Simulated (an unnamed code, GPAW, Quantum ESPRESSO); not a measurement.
**Angle-resolved view of monolayer T-VS2**

Aim: the bands that angle-resolved photoemission would see on monolayer T-VS2, and the vacuum level.

Main program and level: unnamed code, Quantum ESPRESSO 7.5 and GPAW 26.7.0; DFT, PBEsol, plane-wave PAW, default files, scalar-relativistic, in the first sound run; inputs show where later runs differ.

### 1. The structure

The structure is trigonal, space group P-3m1 (No. 164). The conventional cell has a = 3.270 Å, b = 3.270 Å, c = 5.933 Å, α = 90.00°, β = 90.00°, γ = 120.00°. Nearest to V lie 6 S at 2.36 Å. Nearest to S lie 3 V at 2.36 Å. Farther neighbours and most contacts between anions are not listed.

As a file:

```cif
data_structure
_symmetry_space_group_name_H-M 'P-3m1'
_symmetry_Int_Tables_number 164
_cell_length_a 3.2697
_cell_length_b 3.2697
_cell_length_c 5.9331
_cell_angle_alpha 90.000
_cell_angle_beta 90.000
_cell_angle_gamma 120.000
_cell_volume 54.93
loop_
_atom_site_label
_atom_site_type_symbol
_atom_site_symmetry_multiplicity
_atom_site_Wyckoff_symbol
_atom_site_fract_x
_atom_site_fract_y
_atom_site_fract_z
_atom_site_occupancy
V1 V 1 a 0.00000 0.00000 0.00000 1
S1 S 2 d 0.33333 0.66667 0.23938 1
```

### 2. The crystal that the slab is cut from

The crystal itself, as given and without relaxation, is the reference for what the surface changes.

Input file input.yaml:

```yaml
crystal:
  lattice:
    - [3.2696652275, 0.0, 0.0]
    - [-1.6348326138, 2.8316131489, 0.0]
    - [0.0, 0.0, 5.93307177]
  atoms:
    - { symbol: V, position: [0.0, 0.0, 0.0], spin: 2.0 }
    - { symbol: S, position: [0.3333333333, 0.6666666667, 0.23937667] }
    - { symbol: S, position: [0.6666666667, 0.3333333333, 0.76062333] }
magnetization:
  spin_polarized: true
kpoints:
  mp_grid: { grid: [12, 12, 4] }
scf:
  occupations: { method: fermi_dirac, width: 0.05 }
  n_extra_bands: 4
hamiltonian:
  xc: pbesol
  pseudopotentials: { kind: paw }
output:
  forces: true
  stress: true
```

Run with:

```sh
dft run input.yaml --threads 4 --pin off --max-ram 12288MiB --backend cpu --events-out ev --progress --plain --runs-dir out
```

Numbers of over 12 decimals in the logs are rounded to 6 here.

The log of the run:

```text
Warning: the band count 17 (scf.n_extra_bands) hosts the net moment |M| = 2.0000 μB (N_el = 25) but caps the reachable moment at 2·n_bands − N_el = 9.0000 μB, below the 18 bands that the automatic rule leaves for it — a moment growing past the seed, or the majority channel's smearing tail, pins there with fewer empty majority states than that count leaves; raise or omit scf.n_extra_bands unless the cap is intended
scf.n_extra_bands = 4 over 13 filled bands (N_el = 25.0): the run solves 17 bands
Engine: dft, x86_64-unknown-linux-gnu
Pseudopotentials: kind: paw
Pseudopotential: V, paw, valence charge 13, recommended cutoff 420 eV (normal), V.paw
Pseudopotential: S, paw, valence charge 6, recommended cutoff 420 eV (normal), S.paw
Functional definition: PBEsol
  exchange = pbesol_x
  correlation = pbesol_c
Crystal: 3 atoms, lattice volume = 54.931 Å³
Basis set: ecut = 420 eV, 1087 PW (Γ), exchange–correlation on 48×48×80 points (8 copies of the dense FFT grid, shifted against one another)
Bands: 17, of which v1, the nominal top of the filled ones, is band 13 counted from 1 (12 counted from 0)
Symmetry: 12 space group operations
Space group: P-3m1 (ITA 164), of the structure as read, at distance tolerance 3.8e-5 Å
Magnetic group: BNS 164.85 (UNI 1315), of the structure as read, at distance tolerance 3.8e-5 Å
k-points: 69 of 576
Non-local potential: V, projectors of the file, l = 0: 3, l = 1: 2, l = 2: 3, l = 3: 1
Non-local potential: S, projectors of the file, l = 0: 2, l = 1: 2, l = 2: 2
PAW form: soft (Blöchl's): semilocal exchange-correlation on the pseudo side does not see the compensation charge
PAW frozen core: V, regenerated for the run's functional, and the local potential with it (the file was generated under x = pbe(κ = 0.804, μ = 0.219515), c = pbe(β = 0.066725))
PAW frozen core: S, regenerated for the run's functional, and the local potential with it (the file was generated under x = pbe(κ = 0.804, μ = 0.219515), c = pbe(β = 0.066725))
PAW one-centre angular grid: V, 590 points (default); XC on 64 Gauss nodes
PAW one-centre angular grid: S, 110 points (default); XC on 64 Gauss nodes
Initial density: superposition of atomic densities (chi_scale 0.1, normalization cell, long waves kept (reshape's long-wave potential 0.05 eV rms))
Starting moments: Σ|m| = 2 μB on 1 of 3 sites
Initial wavefunctions: pseudopotential atomic-orbital guess
Functional: x = pbesol(κ = 0.804, μ = 0.123457), c = pbesol(β = 0.046)
SCF iter   1: F=—  HF=-4658.927064 eV  |F-HF|=—  |Δ(HF+E_count)|=         —  Δρ=6.75e-2 (↑6.75e-2 ↓3.91e-2)  dr2=2.21e0  dr2_m=1.17e0  M=0.624 μB ∫|m|=0.776 μB  β_m=0.30  ethr=3.10e-3  ⟨swp⟩=5.6  Hψ=11845  notcnv=0
Mixer restart at iter 1: flushing history
preconditioner: auto → Kerker (q_TF=auto, 2.393 Å⁻¹)  [metal: Δε(μ)=0.016 eV  Ē_g=7.596 eV  σ=0.050 eV  W_gap=0.08  n_scr=10 (ndim 8)  ℏωp=20.7 eV  f_vac=0.002  D(μ)=1.65/eV (n_scr^D=10)]
spin=Collinear: Kerker preconditioning applied to the charge; magnetization (m = ρ↑ − ρ↓) channel mixes plain (no charge-response kernel on spin).
SCF iter   2: F=—  HF=-4658.080418 eV  |F-HF|=—  |Δ(HF+E_count)|=   8.47e-1  Δρ=3.64e-2 (↑3.64e-2 ↓3.16e-2)  dr2=1.39e0  dr2_m=4.63e-1  M=0.694 μB ∫|m|=0.868 μB  β_m=0.51  ethr=3.10e-3  ⟨swp⟩=2.3  Hψ=4474  notcnv=0
SCF iter   3: F=—  HF=-4657.907216 eV  |F-HF|=—  |Δ(HF+E_count)|=   1.73e-1  Δρ=1.51e-2 (↑8.57e-3 ↓1.51e-2)  dr2=7.28e-1  dr2_m=4.28e-2  M=0.679 μB ∫|m|=0.877 μB  β_m=0.76  ethr=3.10e-3  ⟨swp⟩=2.0  Hψ=3843  notcnv=0
SCF iter   4: F=—  HF=-4657.749075 eV  |F-HF|=—  |Δ(HF+E_count)|=   1.58e-1  Δρ=5.26e-3 (↑5.26e-3 ↓3.94e-3)  dr2=6.67e-2  dr2_m=6.97e-4  M=0.576 μB ∫|m|=0.746 μB  β_m=0.88  ethr=2.91e-3  ⟨swp⟩=2.3  Hψ=4021  notcnv=0
SCF iter   5: F=—  HF=-4657.796828 eV  |F-HF|=—  |Δ(HF+E_count)|=   4.78e-2  Δρ=3.26e-3 (↑3.26e-3 ↓1.91e-3)  dr2=2.01e-2  dr2_m=4.49e-4  M=0.567 μB ∫|m|=0.726 μB  β_m=0.94  ethr=2.67e-4  ⟨swp⟩=2.4  Hψ=4681  notcnv=0
SCF iter   6: F=—  HF=-4657.799475 eV  |F-HF|=—  |Δ(HF+E_count)|=   2.65e-3  Δρ=1.33e-3 (↑1.12e-3 ↓1.33e-3)  dr2=5.97e-3  dr2_m=8.32e-6  M=0.566 μB ∫|m|=0.723 μB  β_m=0.97  ethr=8.05e-5  ⟨swp⟩=2.6  Hψ=4475  notcnv=0
SCF iter   7: F=—  HF=-4657.800249 eV  |F-HF|=—  |Δ(HF+E_count)|=   7.74e-4  Δρ=2.85e-4 (↑2.85e-4 ↓1.92e-4)  dr2=1.68e-4  dr2_m=2.13e-6  M=0.553 μB ∫|m|=0.703 μB  β_m=0.98  ethr=2.39e-5  ⟨swp⟩=2.2  Hψ=3975  notcnv=0
SCF iter   8: F=—  HF=-4657.800307 eV  |F-HF|=—  |Δ(HF+E_count)|=   5.79e-5  Δρ=8.31e-5 (↑8.31e-5 ↓8.29e-5)  dr2=2.46e-5  dr2_m=1.14e-8  M=0.553 μB ∫|m|=0.702 μB  β_m=0.99  ethr=6.72e-7  ⟨swp⟩=2.1  Hψ=3377  notcnv=0
SCF iter   9: F=—  HF=-4657.800317 eV  |F-HF|=—  |Δ(HF+E_count)|=   1.00e-5  Δρ=1.65e-5 (↑1.60e-5 ↓1.65e-5)  dr2=9.65e-7  dr2_m=2.79e-9  M=0.552 μB ∫|m|=0.701 μB  β_m=1.00  ethr=9.82e-8  ⟨swp⟩=2.1  Hψ=3242  notcnv=0
SCF iter  10: F=—  HF=-4657.800318 eV  |F-HF|=—  |Δ(HF+E_count)|=   1.13e-6  Δρ=6.13e-6 (↑5.36e-6 ↓6.13e-6)  dr2=9.07e-8  dr2_m=4.14e-9  M=0.552 μB ∫|m|=0.701 μB  β_m=1.00  ethr=3.86e-9  ⟨swp⟩=2.0  Hψ=3206  notcnv=0
SCF iter  11: F=—  HF=-4657.800318 eV  |F-HF|=—  |Δ(HF+E_count)|=   1.40e-7  Δρ=6.04e-6 (↑6.04e-6 ↓4.45e-6)  dr2=1.10e-7  dr2_m=3.75e-10  M=0.552 μB ∫|m|=0.701 μB  β_m=1.00  ethr=3.63e-10  ⟨swp⟩=2.0  Hψ=3400  notcnv=0
SCF iter  12: F=-4657.800318 eV  HF=-4657.800318 eV  |F-HF|=6.59e-9  |Δ(HF+E_count)|=   4.88e-9  Δρ=1.74e-6 (↑1.74e-6 ↓1.03e-6)  dr2=7.33e-9  dr2_m=7.03e-11  M=0.552 μB ∫|m|=0.701 μB  ethr=3.63e-10  ⟨swp⟩=2.1  Hψ=6661  notcnv=0
SCF 1 converged in 12 iterations: F = -4657.800318 eV  dr2 = 7.33e-9
  greatest PAW one-centre occupation: 1.000 electrons in one spin orbital (limit 2), on the V atom at site 0 (counted from 0), in its partial waves of l = 0
SCF converged after 12 iterations
Magnetization: 0.5519 μB (12.7760 up, 12.2240 down)
Absolute magnetization: 0.7010 μB (∫|ρ↑−ρ↓|, with the PAW one-centre terms)
Spin contamination: 0.0155 ħ² per cell (⟨S²⟩ above its minimum at these occupations)
Per-site moments (μB) at R_I (Å): [(0.499590, 0.974465), (-0.023150, 0.974465), (-0.023150, 0.974465)]
Free energy (F): -4657.800318 eV
Harris-Foulkes:  -4657.800318 eV  (|F-HF|=6.59e-9)
Internal energy: -4657.785547 eV  (E = F + TS)
E sigma→0 (E₀):  -4657.792933 eV
Entropy (-TS):   -0.014771 eV (-4.924 meV/atom)
Fermi energy:    8.172698 eV
--- Per-component energies (eV) ---
  E_band       = -246.709568
  E_kinetic    = 547.078489
  E_local      = -2092.044422  (includes V_loc(G=0)·N_el)
  E_nonlocal   = 11.821892
  E_hartree    = 915.239179
  E_xc         = -321.068825
  E_vxc        = -338.724510  (∫ρ·V_xc dr)
  E_paw        = -2253.508488  (= ΣΔE_a)
  E_vpaw       = -205.315045  (= ΣTr[D̂ρ^β])
  E_aug_tail   = 0.000263  (compensation charges beyond the density's cutoff)
  E_ewald      = -1465.577212
  E_core_change = 0.273578  (= ΣΔE_core)
  E_smearing   = -0.014771  (= −TS)
  E_closure    = 0.000000  (closes the sum)
  Σ components = -4657.800318   (vs F -4657.800318, Δ=0.00e0)
--- Forces (eV/Å), atoms counted from 1 ---
  atom   1  V      0.00000000     0.00000000     0.00000000
  atom   2  S     -0.00000000    -0.00000000    -0.05451721
  atom   3  S      0.00000000     0.00000000     0.05451721
  max |Σ_I F_I| component: 6.94e-18 eV/Å
--- Stress (GPa, compression-positive) ---
       -7.340571      -0.000000      -0.000000
       -0.000000      -7.340571       0.000000
       -0.000000       0.000000      -1.505463
  P = ⅓ Tr σ = -5.3955 GPa (-53.955 kbar)
```

It took 2.7 s on 4 threads of Intel Xeon Platinum 8488C (Sapphire Rapids), shared host; peak memory 0.48 GiB.

The column dr2 measures how far the density is from self-consistency, as an energy; F and HF (Harris–Foulkes) agree once it is small.

This step gave:

```yaml
free_energy: -4657.8003 eV
energy_at_zero_smearing: -4657.7929 eV
smearing_term_ts: 0.01477 eV
fermi_energy: 8.173 eV
magnetization: 0.5519 μB
absolute_magnetization: 0.7010 μB
site_moments: 0.4996, -0.02315, -0.02315 μB
symmetry_operations: 12
pressure: -5.396 GPa
```

At this lattice the functional leaves a pressure of -5.4 GPa, which narrows the bands against the functional's own equilibrium.

The run ends at a pressure of -5.40 GPa, with forces up to 0.055 eV/Å.

### 3. Relaxing the atoms

System of this step: VS2. The cell holds 3 atoms: 2 S and 1 V. Its edges and angles: a = 3.270 Å, b = 3.270 Å, c = 17.840 Å, α = 90.0°, β = 90.0°, γ = 120.0°. It derives from VS2. How the cell was made: sheets cut from a layered crystal; 1 sheet. Regions: L1, 1 atom (1 S); L2, 1 atom (1 V); L3, 1 atom (1 S). Vacuum lies along c.

Levels and vacuum steps follow bond lengths, so the atoms are relaxed first. A dispersion term is on.

Input file input.yaml:

```yaml
crystal:
  lattice:
    - [3.269665228, 0.0, 0.0]
    - [-1.634832614, 2.831613149, 0.0]
    - [0.0, 0.0, 17.8404779263]
  atoms:
    - { symbol: S, position: [0.333333333, 0.666666667, 0.579607675] }
    - { symbol: V, position: [0.0, 0.0, 0.5], spin: 2.0 }
    - { symbol: S, position: [0.666666667, 0.333333333, 0.420392325] }
magnetization:
  spin_polarized: true
kpoints:
  mp_grid: { grid: [12, 12, 1] }
scf:
  occupations: { method: fermi_dirac, width: 0.05 }
  n_extra_bands: 8
hamiltonian:
  xc: pbesol
  pseudopotentials: { kind: paw }
  dispersion: d3bj
output:
  forces: true
  write_potential: true
  volumetric_format: []
relax:
  f_tol: 0.03
  max_steps: 45
  cell: { fix: [c, alpha, beta] }
```

The log of the run:

```text
[...]
Crystal: 3 atoms, lattice volume = 165.175 Å³
Basis set: ecut = 420 eV, 3299 PW (Γ), exchange–correlation on 48×48×240 points (8 copies of the dense FFT grid, shifted against one another)
Bands: 21, of which v1, the nominal top of the filled ones, is band 13 counted from 1 (12 counted from 0)
Symmetry: 12 space group operations
[...]
k-points: 19 of 144
[...]
Starting moments: Σ|m| = 2 μB on 1 of 3 sites
[...]
SCF iter   1: F=—  HF=-4659.104654 eV  |F-HF|=—  |Δ(HF+E_count)|=         —  Δρ=3.26e-2 (↑3.26e-2 ↓1.49e-2)  dr2=2.76e0  dr2_m=4.15e-1  M=1.000 μB ∫|m|=1.553 μB  β_m=0.30  ethr=3.10e-3  ⟨swp⟩=9.4  Hψ=5411  notcnv=0  defer=7
[...]
spin=Collinear: LDOS preconditioning applied to the charge; magnetization (m = ρ↑ − ρ↓) channel mixes plain (no charge-response kernel on spin).
SCF iter   2: F=—  HF=-4658.329488 eV  |F-HF|=—  |Δ(HF+E_count)|=   7.75e-1  Δρ=1.83e-2 (↑1.83e-2 ↓9.51e-3)  dr2=6.65e-1  dr2_m=1.77e-1  M=1.007 μB ∫|m|=1.575 μB  β_m=0.44  ethr=3.10e-3  ⟨swp⟩=2.6  Hψ=1651  notcnv=0  defer=109
[...]
SCF iter  13: F=-4658.369020 eV  HF=-4658.369020 eV  |F-HF|=2.91e-9  |Δ(HF+E_count)|=   1.52e-9  Δρ=4.24e-7 (↑4.24e-7 ↓3.53e-7)  dr2=3.20e-9  dr2_m=1.03e-11  M=0.592 μB ∫|m|=0.760 μB  ethr=2.54e-11  ⟨swp⟩=6.6  Hψ=4429  notcnv=0
SCF 1 converged in 13 iterations: F = -4658.369020 eV  dr2 = 3.20e-9
[...]
relax step   1: F+E_penalty+E_count = -4658.36901974 eV  Δ(F+E_penalty+E_count) = +0.000e0 eV  max|allowed force component| = 1.381e-1 eV/Å  Δτ_max = 0.0000 Å  P = -2.172 GPa  Ω = 165.175 Å³  fix = [c, alpha, beta]  reactions: c -0.389 GPa  (13 SCF iters, dr2 threshold 1.00e-7 eV, accepted)
Crystal: 3 atoms, lattice volume = 149.152 Å³
Basis set: ecut = 420 eV, 2915 PW (Γ), exchange–correlation on 48×48×240 points (8 copies of the dense FFT grid, shifted against one another)
[...]
Starting moments: Σ|m| = 2 μB on 1 of 3 sites; this step starts from the density that it was given
[...]
iter 1 solved again at ethr=1.85e-4 eV; its pass at ethr=3.10e-3 eV (dr2=4.62e-2 eV) is discarded
[...]
SCF iter  10: F=-4658.539686 eV  HF=-4658.539686 eV  |F-HF|=1.64e-11  |Δ(HF+E_count)|=   1.36e-8  Δρ=5.27e-7 (↑3.10e-7 ↓5.27e-7)  dr2=1.23e-9  dr2_m=1.55e-10  M=0.163 μB ∫|m|=0.220 μB  ethr=9.99e-12  ⟨swp⟩=6.5  Hψ=4421  notcnv=0
SCF 2 converged in 10 iterations: F = -4658.539686 eV  dr2 = 1.23e-9
relax step   2: F+E_penalty+E_count = -4658.53968605 eV  Δ(F+E_penalty+E_count) = -1.707e-1 eV  max|allowed force component| = 5.337e-1 eV/Å  Δτ_max = 0.0859 Å  P = -1.279 GPa  Ω = 149.152 Å³  energy of the carried Pulay correction = +7.373e-4 eV  fix = [c, alpha, beta]  reactions: c -1.736 GPa  (10 SCF iters, dr2 threshold 3.00e-7 eV, accepted)
Crystal: 3 atoms, lattice volume = 144.938 Å³
Basis set: ecut = 420 eV, 2807 PW (Γ), exchange–correlation on 48×48×240 points (8 copies of the dense FFT grid, shifted against one another)
[...]
SCF iter  10: F=-4658.528817 eV  HF=-4658.528817 eV  |F-HF|=1.85e-9  |Δ(HF+E_count)|=   1.16e-8  Δρ=6.97e-7 (↑6.20e-7 ↓6.97e-7)  dr2=2.93e-9  dr2_m=7.38e-11  M=0.000 μB ∫|m|=0.000 μB  ethr=2.06e-11  ⟨swp⟩=6.8  Hψ=4355  notcnv=0
WARN: the starting moments were not kept: the SCF closed with an absolute magnetisation of 1.2e-4 μB, where they sum to 2 μB in size (1 site). That is at most 0.1 of that sum. Measured as dr2_m measures the in/out step, that magnetisation stands 8.1e-9 eV from none, at or under the dr2_threshold of 3.0e-7 eV: it is no larger than a step whose dr2_m would equal this threshold. The system may hold no moment; this SCF s [...]
SCF 3 converged in 10 iterations: F = -4658.528817 eV  dr2 = 2.93e-9
relax step   3: F+E_penalty+E_count = -4658.52881714 eV  Δ(F+E_penalty+E_count) = +1.087e-2 eV  max|allowed force component| = 6.818e-1 eV/Å  Δτ_max = 0.0593 Å  P = +1.752 GPa  Ω = 144.938 Å³  energy of the carried Pulay correction = +9.438e-4 eV  fix = [c, alpha, beta]  (10 SCF iters, dr2 threshold 3.00e-7 eV, rejected (line search))
[...]
relax step   4: F+E_penalty+E_count = -4658.56084047 eV  Δ(F+E_penalty+E_count) = -2.115e-2 eV  max|allowed force component| = 2.767e-2 eV/Å  Δτ_max = 0.0280 Å  P = -0.094 GPa  Ω = 147.718 Å³  energy of the carried Pulay correction = +8.070e-4 eV  fix = [c, alpha, beta]  reactions: c -0.099 GPa  (17 SCF iters, accepted)
[...]
relax step   5: F+E_penalty+E_count = -4658.56094244 eV  Δ(F+E_penalty+E_count) = -1.020e-4 eV  max|allowed force component| = 3.878e-4 eV/Å  Δτ_max = 0.0008 Å  P = -0.006 GPa  Ω = 147.486 Å³  energy of the carried Pulay correction = +8.182e-4 eV  fix = [c, alpha, beta]  reactions: c -0.011 GPa  (10 SCF iters, accepted)
[...]
SCF iter   8: F=-4658.560238 eV  HF=-4658.560238 eV  |F-HF|=3.64e-12  |Δ(HF+E_count)|=  2.31e-10  Δρ=1.46e-7 (↑5.88e-8 ↓1.46e-7)  dr2=1.90e-11  dr2_m=1.23e-11  M=-0.095 μB ∫|m|=0.125 μB  ethr=1.00e-12  ⟨swp⟩=6.6  Hψ=4288  notcnv=0
[...]
SCF 6 converged in 8 iterations: F = -4658.560238 eV  dr2 = 1.90e-11
relax step   6: F+E_penalty+E_count = -4658.56023773 eV  Δ(F+E_penalty+E_count) = +7.047e-4 eV  max|allowed force component| = 2.089e-5 eV/Å  Δτ_max = 0.0000 Å  P = -0.005 GPa  Ω = 147.486 Å³  fix = [c, alpha, beta]  reactions: c -0.010 GPa  stress off target by 2.38e-3 GPa on what of the cell is left free  SCF on the basis re-selected at this cell (its energy is not comparable with the rows above)  (8 SCF iters)
basis re-selected at this cell: Δ(F+E_penalty+E_count) = +7.047e-4 eV, ΔP = +0.001 GPa vs the last step (what re-selecting the basis moved, of the pressure what is left beyond the Pulay correction that the steps carried, after the strain that the cell walked since its last selection, with what the two solves' SCF thresholds leave and, on support functions, any second-order correction that the steps lacked; it is no m [...]
WARN: The output density's exchange-correlation potential varies sharply where the density is thin. Do not read a vacuum level from v_tot or v_xc, or from such a field of the output density. On a cell that repeats whose density bears no net charge and no dipole along the vacuum's axis use v_es (v_loc + v_h of the components); under efield.dipole_correction with no amplitude use v_es + v_field, which holds any externa [...]
SCF converged after 8 iterations
Magnetization: -0.0952 μB (12.4524 up, 12.5476 down)
Absolute magnetization: 0.1251 μB (∫|ρ↑−ρ↓|, with the PAW one-centre terms)
[...]
Per-site moments (μB) at R_I (Å): [(0.0042395, 0.955405), (-0.084222, 0.955405), (0.0042395, 0.955405)]
Free energy (F): -4658.560238 eV
[...]
Internal energy: -4658.543198 eV  (E = F + TS)
E sigma→0 (E₀):  -4658.551718 eV
Entropy (-TS):   -0.017040 eV (-5.680 meV/atom)
Fermi energy:    -0.415656 eV
[...]
--- Forces (eV/Å), atoms counted from 1 ---
  atom   1  S      0.00000000     0.00000000     0.00002089
  atom   2  V      0.00000000     0.00000000     0.00000000
  atom   3  S     -0.00000000    -0.00000000    -0.00002089
  max |Σ_I F_I| component: 0.00e0 eV/Å
--- Stress (GPa, compression-positive) ---
       -0.002383       0.000000      -0.000000
       -0.000000      -0.002383      -0.000000
       -0.000000      -0.000000      -0.010317
  P = ⅓ Tr σ = -0.0050 GPa (-0.050 kbar)
--- Band table (eV; the first three rows and the last of 38) ---
  k-point 0 ↑: bands = [... 9 lower, -2.7404, -0.3911, -0.3911, -0.2938, 0.3930, 0.3930, 3.3167, 3.3167, ... 4 higher]
  k-point 1 ↑: bands = [... 9 lower, -2.3143, -0.9959, -0.7295, -0.3437, 0.5432, 0.6716, 2.9166, 3.2225, ... 4 higher]
  k-point 2 ↑: bands = [... 9 lower, -2.3950, -1.9247, -1.2021, -0.4708, 0.7289, 0.9651, 2.3264, 3.0685, ... 4 higher]
  k-point 18 ↓: bands = [... 9 lower, -3.9800, -3.3924, -3.3924, 0.6887, 0.6887, 0.7116, 2.6059, 2.6059, ... 4 higher]
--- Relaxed structure (5 steps of the walk, 4 accepted, 1 SCFs on fresh bases) ---
  F+E_penalty+E_count = -4658.56023773 eV   max|allowed force component| = 2.089e-5 eV/Å   (the final SCF, on the basis selected at the relaxed cell)
  cell:  # Å, volume = 147.4864 Å³
    - [3.089637, 0, 0]
    - [-1.544818, 2.675704, 0]
    - [0, 0, 17.8404779263]
  atoms:
    - { symbol: S, position: [0.333333, 0.666667, 0.582808] }
    - { symbol: V, position: [0, 0, 0.5] }
    - { symbol: S, position: [0.666667, 0.333333, 0.417192] }
```

Run time: 14 s. Hardware: 4 threads; peak memory 0.6 GiB; 50 s of CPU time.

Relaxation path:

```tsv
step	energy less that of the first step (eV)	largest force component (eV/Å)	pressure (GPa)	volume (Å³)
1	0.0000	0.1381	-2.17	165.17
2	-0.1707	0.5337	-1.28	149.15
3	-0.1598	0.6818	1.75	144.94
4	-0.1918	0.0277	-0.09	147.72
5	-0.1919	0.0004	-0.01	147.49
6*	-0.1912	0.0000	-0.01	147.49
```

Relaxation steps marked * repeat the geometry before them on a plane-wave basis chosen anew for their cell, so energy and pressure can jump there. Relaxation step 3 was tried and not accepted.

Forces are held to the 12 operations that the run works with; a distortion that breaks them can't arise in this run.

```tsv
cell as run	before	after	change
a (Å)	3.270	3.090	-5.5 %
b (Å)	3.270	3.090	-5.5 %
```

The atoms that moved most (Å, along periodic axes as changes of fractional coordinates times the final cell, across vacuum about the mean position):

```tsv
atom	dx	dy	dz	length
S1	0.000	0.000	0.057	0.057
S3	0.000	0.000	-0.057	0.057
```

Final coordinates:

```xyz
3
Lattice="3.0896 0.0000 0.0000 -1.5448 2.6757 0.0000 0.0000 0.0000 17.8405" Properties=species:S:1:pos:R:3
S     0.0000    1.7838   10.3976
V     0.0000    0.0000    8.9202
S     1.5448    0.8919    7.4429
```

Numbers from this step:

```
free energy               : -4658.5602 eV
energy at zero smearing   : -4658.5517 eV
smearing term TS          : 0.01704 eV
Fermi energy              : -0.4157 eV
magnetization             : -0.09520 μB
absolute magnetization    : 0.1251 μB
site moments              : 0.004240, -0.08422, 0.004240 μB
pressure                  : -0.005027 GPa
work function, upper face : 5.491 eV
work function, lower face : 5.491 eV
```

The relaxation ends with a largest force component of 2.1e-5 eV/Å.

(Continued in part 2 of 7.)

[Logs are printed without paths, hosts, clocks, repeated set-up lines and the standing remarks that a program may print on its own settings, such as how far it seeks lower states.]

[Hosts, paths, dates, database ids (printed as entryN), source tags and the programs' standing remarks are cut or masked in the printed files.]

[Maps of the electrostatic potential energy from the unnamed code leave out the sawtooth potential of an applied field or a dipole correction, so their vacuum need not be flat; work functions include it.]
